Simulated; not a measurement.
# H_C in SiC (F-43m), charge +3

One charge state (+3) of a hydrogen on a lattice site in SiC (F-43m), run in a cell of 54 host atoms with 1 C taken out and 1 H put in.

Method: plane-wave PAW DFT, r2SCAN and PBEsol; relaxation and single points of a defect supercell at fixed charge in a uniform background.

This is a report of a sequence of runs, with most program output left out.

### 1. Set-up

The cell holds 54 atoms: 27 Si, 26 C and 1 H. Its edges and angles: a = 9.242 Å, b = 9.242 Å, c = 9.242 Å, α = 60.0°, β = 60.0°, γ = 60.0°. It derives from SiC (space group F-43m). Nearest the centre at fractional (0.417, 0.417, 0.417): H28 at 0.00 Å, Si29 at 1.89 Å, Si33 at 1.89 Å, Si45 at 1.89 Å, Si27 at 1.89 Å, C46 at 3.08 Å, C34 at 3.08 Å, C16 at 3.08 Å. The cell carries charge +3.

Known beforehand: the electronic dielectric constant, 7.06, and the static one, 10.43, computed on the host (DFPT, PBEsol, on the r2SCAN cell), and a cell off the functional's own equilibrium shifts the ionic part.

The cell's shortest repeat is 9.2 Å.

### 2. Relaxing the atoms, r2SCAN

Random displacements of about 0.05 Å break the site symmetry at the start, so that the relaxation can reach a distorted minimum if there is one. Forces are taken on a 2×2×2 shifted mesh. The cell holds 3 electrons fewer than the neutral one, with a uniform background that keeps it neutral on the whole.

File qp3.relax/input.yaml:

```yaml
crystal:
  lattice:
    - [0.0, 6.53488873, 6.53488873]
    - [6.53488873, 0.0, 6.53488873]
    - [6.53488873, 6.53488873, 0.0]
  atoms:
    - { symbol: Si, position: [0.0, 0.0, 0.0] }
    - { symbol: C, position: [0.08333333, 0.08333333, 0.08333333] }
    - { symbol: Si, position: [0.0, 0.0, 0.33333333] }
    - { symbol: C, position: [0.08333333, 0.08333333, 0.41666667] }
    - { symbol: Si, position: [0.0, 0.0, 0.66666667] }
    - { symbol: C, position: [0.08333333, 0.08333333, 0.75] }
    - { symbol: Si, position: [0.0, 0.33333333, 0.0] }
    - { symbol: C, position: [0.08333333, 0.41666667, 0.08333333] }
    - { symbol: Si, position: [0.0, 0.33333333, 0.33333333] }
    - { symbol: C, position: [0.08333333, 0.41666667, 0.41666667] }
    - { symbol: Si, position: [0.0, 0.33333333, 0.66666667] }
    - { symbol: C, position: [0.08333333, 0.41666667, 0.75] }
    - { symbol: Si, position: [0.0, 0.66666667, 0.0] }
    - { symbol: C, position: [0.08333333, 0.75, 0.08333333] }
    - { symbol: Si, position: [0.0, 0.66666667, 0.33333333] }
    - { symbol: C, position: [0.08333333, 0.75, 0.41666667] }
    - { symbol: Si, position: [0.0, 0.66666667, 0.66666667] }
    - { symbol: C, position: [0.08333333, 0.75, 0.75] }
    - { symbol: Si, position: [0.33333333, 0.0, 0.0] }
    - { symbol: C, position: [0.41666667, 0.08333333, 0.08333333] }
    - { symbol: Si, position: [0.33333333, 0.0, 0.33333333] }
    - { symbol: C, position: [0.41666667, 0.08333333, 0.41666667] }
    - { symbol: Si, position: [0.33333333, 0.0, 0.66666667] }
    - { symbol: C, position: [0.41666667, 0.08333333, 0.75] }
    - { symbol: Si, position: [0.33333333, 0.33333333, 0.0] }
    - { symbol: C, position: [0.41666667, 0.41666667, 0.08333333] }
    - { symbol: Si, position: [0.33333333, 0.33333333, 0.33333333] }
    - { symbol: H, position: [0.41666667, 0.41666667, 0.41666667] }
    - { symbol: Si, position: [0.33333333, 0.33333333, 0.66666667] }
    - { symbol: C, position: [0.41666667, 0.41666667, 0.75] }
    - { symbol: Si, position: [0.33333333, 0.66666667, 0.0] }
    - { symbol: C, position: [0.41666667, 0.75, 0.08333333] }
    - { symbol: Si, position: [0.33333333, 0.66666667, 0.33333333] }
    - { symbol: C, position: [0.41666667, 0.75, 0.41666667] }
    - { symbol: Si, position: [0.33333333, 0.66666667, 0.66666667] }
    - { symbol: C, position: [0.41666667, 0.75, 0.75] }
    - { symbol: Si, position: [0.66666667, 0.0, 0.0] }
    - { symbol: C, position: [0.75, 0.08333333, 0.08333333] }
    - { symbol: Si, position: [0.66666667, 0.0, 0.33333333] }
    - { symbol: C, position: [0.75, 0.08333333, 0.41666667] }
    - { symbol: Si, position: [0.66666667, 0.0, 0.66666667] }
    - { symbol: C, position: [0.75, 0.08333333, 0.75] }
    - { symbol: Si, position: [0.66666667, 0.33333333, 0.0] }
    - { symbol: C, position: [0.75, 0.41666667, 0.08333333] }
    - { symbol: Si, position: [0.66666667, 0.33333333, 0.33333333] }
    - { symbol: C, position: [0.75, 0.41666667, 0.41666667] }
    - { symbol: Si, position: [0.66666667, 0.33333333, 0.66666667] }
    - { symbol: C, position: [0.75, 0.41666667, 0.75] }
    - { symbol: Si, position: [0.66666667, 0.66666667, 0.0] }
    - { symbol: C, position: [0.75, 0.75, 0.08333333] }
    - { symbol: Si, position: [0.66666667, 0.66666667, 0.33333333] }
    - { symbol: C, position: [0.75, 0.75, 0.41666667] }
    - { symbol: Si, position: [0.66666667, 0.66666667, 0.66666667] }
    - { symbol: C, position: [0.75, 0.75, 0.75] }
  host:
    repeats: [3, 3, 3]
    atoms:
      - { symbol: Si, position: [0.0, 0.0, 0.0] }
      - { symbol: C, position: [0.25, 0.25, 0.25] }
total_charge: 3
basis:
  ecutwfc: 500
  xc_grid: 2
hamiltonian:
  xc: r2scan
  pseudopotentials: { kind: paw, paw: { folder: soft_1 } }
kpoints:
  mp_grid: { grid: [2, 2, 2], shift: [0.5, 0.5, 0.5] }
scf:
  occupations: { method: fixed }
  max_iter: 100
output:
  forces: true
  charged_corrections:
    epsilon: 7.06
    static_epsilon: 10.43
    defect_position: [0.416667, 0.416667, 0.416667]
relax:
  f_tol: 0.02
  max_steps: 80
  random_displacement: { amplitude: 0.05, seed: 8313 }
checkpoint:
  write: "../qp3.relax.run"
  compress: false
  write_wavefunctions: true
  write_every: 100000
```

The run is started by

```console
> dft run input.yaml --threads 4 --pin off --max-ram 7536MiB --backend cpu --events-out ev --progress --plain --runs-dir out
```

The job ended after 2.5 min (4 threads of Intel Xeon Platinum 8259CL at 2.50GHz (Skylake/Cascade Lake), shared host; peak memory 2.7 GiB; 9.6 min of CPU time).

Relaxation path:

| step | energy less that of the first step (eV) | largest force component (eV/Å) |
| --- | --- | --- |
| 1 | 0.0000 | 3.1568 |
| 2 | -3.2902 | 1.5935 |
| 3 | -4.1110 | 0.4551 |
| 4 | -4.1567 | 0.0742 |
| 5 | -4.1591 | 0.0211 |
| 6 | -4.1593 | 0.0207 |
| 7 | -4.1599 | 0.0416 |
| 8 | -4.1617 | 0.1812 |
| 9 | -4.1664 | 0.0864 |
| 10 | -4.1726 | 0.0170 |
| 11 | -4.1726 | 0.0171 |

The atoms that moved most (Å, from the sites as typed, ahead of the random displacement, the mean shift of all atoms taken out):

```csv
atom,dx,dy,dz,length
Si45,-0.166,0.163,0.163,0.284
Si33,0.163,-0.165,0.163,0.283
Si29,0.161,0.161,-0.164,0.280
H28,-0.136,-0.136,-0.144,0.240
Si27,-0.092,-0.092,-0.093,0.159
Si49,0.005,0.005,0.029,0.030
Si17,0.028,0.005,0.005,0.029
Si41,0.005,0.028,0.005,0.029
```

The largest force component ends at 0.0171 eV/Å, within the tolerance of 0.02 eV/Å. The energy fell by 4.17 eV, counted from the randomly displaced start.

Neighbours of H28 at the end:

```csv
atom,distance (Å)
Si27,1.806
Si29,2.252
Si33,2.263
Si45,2.265
C10,2.876
C22,2.876
C26,2.881
C12,3.080
C24,3.080
C16,3.085
C40,3.086
C32,3.091
C44,3.092
```

### 3. Single point

This run also reports how far each state near the gap is spread.

File qp3.point/input.yaml:

```yaml
crystal:
  checkpoint: "../qp3.relax.run"
  host: checkpoint
total_charge: 3
basis:
  ecutwfc: 500
  xc_grid: 2
hamiltonian:
  xc: r2scan
  pseudopotentials: { kind: paw, paw: { folder: soft_1 } }
kpoints:
  mp_grid: { grid: [2, 2, 2], shift: [0.5, 0.5, 0.5] }
scf:
  occupations: { method: fixed }
  max_iter: 100
output:
  forces: true
  eigenvalues: true
  charged_corrections:
    epsilon: 7.06
    static_epsilon: 10.43
    defect_position: [0.416667, 0.416667, 0.416667]
  eigenstates: { localisation: true }
  populations: true
checkpoint:
  read: "../qp3.relax.run"
  write: "../qp3.point.run"
  compress: false
  write_wavefunctions: false
  write_every: 100000
```

Run time: 15 s. Hardware: 4 threads; peak memory 2.4 GiB; 55 s of CPU time.

From eigenstates.tsv, first k-point; energies on the run's zero. The participation number counts the atoms that a state is spread over, of 54; bands count from 0.

```
spin  band  energy (eV)  occupation  participation  largest share on  share
both    99        8.378        2.00           38.3               C32   0.04
both   100        8.468        2.00           30.3               C54   0.06
both   101        8.536        2.00           36.6               C50   0.05
both   102        8.537        2.00           36.6               C18   0.05
both   103        9.054        2.00           30.5               C52   0.05
both   104        9.055        2.00           30.5               C38   0.05
both   105       11.028        0.00           13.6               H28   0.17
both   106       11.749        0.00           20.9              Si29   0.15
both   107       11.750        0.00           21.0              Si33   0.12
both   108       11.991        0.00           39.2              Si27   0.07
both   109       12.491        0.00           35.9              Si29   0.08
```

Under r2SCAN at the first k-point of a 2×2×2 shifted mesh, the highest filled state is spread over 30 of 54 atoms, and the lowest empty one, 1.97 eV above it, is spread over 14 of 54 atoms.

Valence electrons by atom (Löwdin), nearest atoms first, with the excess over far atoms of the same element, which can also hold differences between inequivalent host sites (the log counts sites from 0):

| atom | distance from the centre (Å) | electrons | excess |
| --- | --- | --- | --- |
| H28 | 0.24 | 1.156 | - |
| Si27 | 2.04 | 2.957 | 0.050 |
| Si33 | 2.16 | 2.893 | -0.014 |
| Si29 | 2.17 | 2.894 | -0.013 |
| Si45 | 2.18 | 2.893 | -0.014 |
| C10 | 3.07 | 4.925 | -0.023 |
| C26 | 3.07 | 4.924 | -0.023 |
| C16 | 3.07 | 4.925 | -0.022 |

### 4. Single point on the relaxed structure, PBEsol

PBEsol on the same structure is run to see how far the result rests on the functional, though not on the errors that semilocal functionals share. This run also reports how far each state near the gap is spread.

File qp3.pbesol/input.yaml:

```yaml
crystal:
  checkpoint: "../qp3.relax.run"
  host: checkpoint
total_charge: 3
basis:
  ecutwfc: 420
  xc_grid: 2
hamiltonian:
  xc: pbesol
  pseudopotentials: { kind: paw, paw: { folder: soft_1 }, xc_functional: pbe }
kpoints:
  mp_grid: { grid: [2, 2, 2], shift: [0.5, 0.5, 0.5] }
scf:
  occupations: { method: fermi_dirac, width: 0.01 }
  max_iter: 100
output:
  forces: true
  eigenvalues: true
  charged_corrections:
    epsilon: 7.06
    static_epsilon: 10.43
    defect_position: [0.416667, 0.416667, 0.416667]
  eigenstates: { localisation: true }
  populations: true
checkpoint:
  write: "../qp3.pbesol.run"
  compress: false
  write_wavefunctions: false
  write_every: 100000
```

Run time: 23 s. Hardware: 4 threads; peak memory 1.9 GiB; 81 s of CPU time.

Under PBEsol at a 2×2×2 shifted mesh the largest force component on this structure is 0.09 eV/Å.

Under PBEsol at the first k-point of a 2×2×2 shifted mesh, the highest filled state is spread over 30 of 54 atoms, and the lowest empty one, 1.66 eV above it, is spread over 14 of 54 atoms.

From the caveats of place-levels on the r2SCAN run of this state at a 2×2×2 shifted mesh, each cut to its opening words:

- charge +3: it parts from the run at its places by a charge that spreads by about 1.8 Å along one vector (1.3 Å or more is wide), by its potential at epsilon 7.06, taken [...]
- charge +3: its alignment with the host at atomic sites is doubtful: the mean over the far sites moves by -0.3896 eV from their farther parts to their nearer, more than [...]

### 5. Outcome

| Quantity | Value |
| --- | --- |
| charge | +3 |
| total moment | none, the run has no spin polarisation |
| energy gained in the first finished relaxation of this state as set up | 4.17 eV, from the randomly displaced start |
| largest displacement from the ideal sites (r2SCAN) | 0.28 Å |
| neighbours of H28 (r2SCAN) | Si 1.81, Si 2.25, Si 2.26, Si 2.26, C 2.88, C 2.88, C 2.88 Å |
| move of H28 off its site | 0.24 Å |
| highest filled state at the first k-point (r2SCAN, 2×2×2 shifted mesh) | spread over 30 of 54 atoms |
| lowest empty state at the first k-point (r2SCAN, 2×2×2 shifted mesh) | 1.97 eV above it, spread over 14 of 54 atoms |
| highest filled state at the first k-point (PBEsol, 2×2×2 shifted mesh) | spread over 30 of 54 atoms |
| lowest empty state at the first k-point (PBEsol, 2×2×2 shifted mesh) | 1.66 eV above it, spread over 14 of 54 atoms |

**Reading.** At charge +3 the cell relaxes by 4.17 eV from its start (a figure that depends in part on that start) in its first finished relaxation; after the last one (r2SCAN) atoms stand up to 0.28 Å from the ideal sites; at the first k-point (r2SCAN, 2×2×2 shifted mesh) the highest filled state is spread over 30 of 54 atoms and the lowest empty one lies 1.97 eV above it. place-levels (r2SCAN) holds charge +3 at 0 μB, and puts (+4/+3) at -0.02 eV (with band filling) and (+3/+2) at 0.38 eV above the valence top, with a gap of 1.71 eV. The energy fell by 4.173 eV from the randomly displaced start; against the sites as typed, Si45 ends farthest off, by 0.28 Å, once the mean shift is taken out. Against a neutral run at the same places, place-levels reads the difference in charge as wide (1.77 Å where it is widest against the cell, wide from 1.31 Å); the carrier so read can be that of either run. Keep in mind (r2SCAN results): r2SCAN makes the gap too small and tends to spread out bound carriers.

[Logs are printed without paths, hosts, clocks, repeated set-up lines and the standing remarks that a program may print on its own settings, such as how far it seeks lower states.]

[Hosts, paths, dates, database ids (printed as entryN), source tags and the programs' standing remarks are cut or masked in the printed files.]

[A defect's name tells the site on which it was built; relaxed atoms can leave that site.]

[For some hosts the program warned that the k-mesh of the response run may be too coarse for force constants and the static dielectric constant; such warnings are not shown here.]
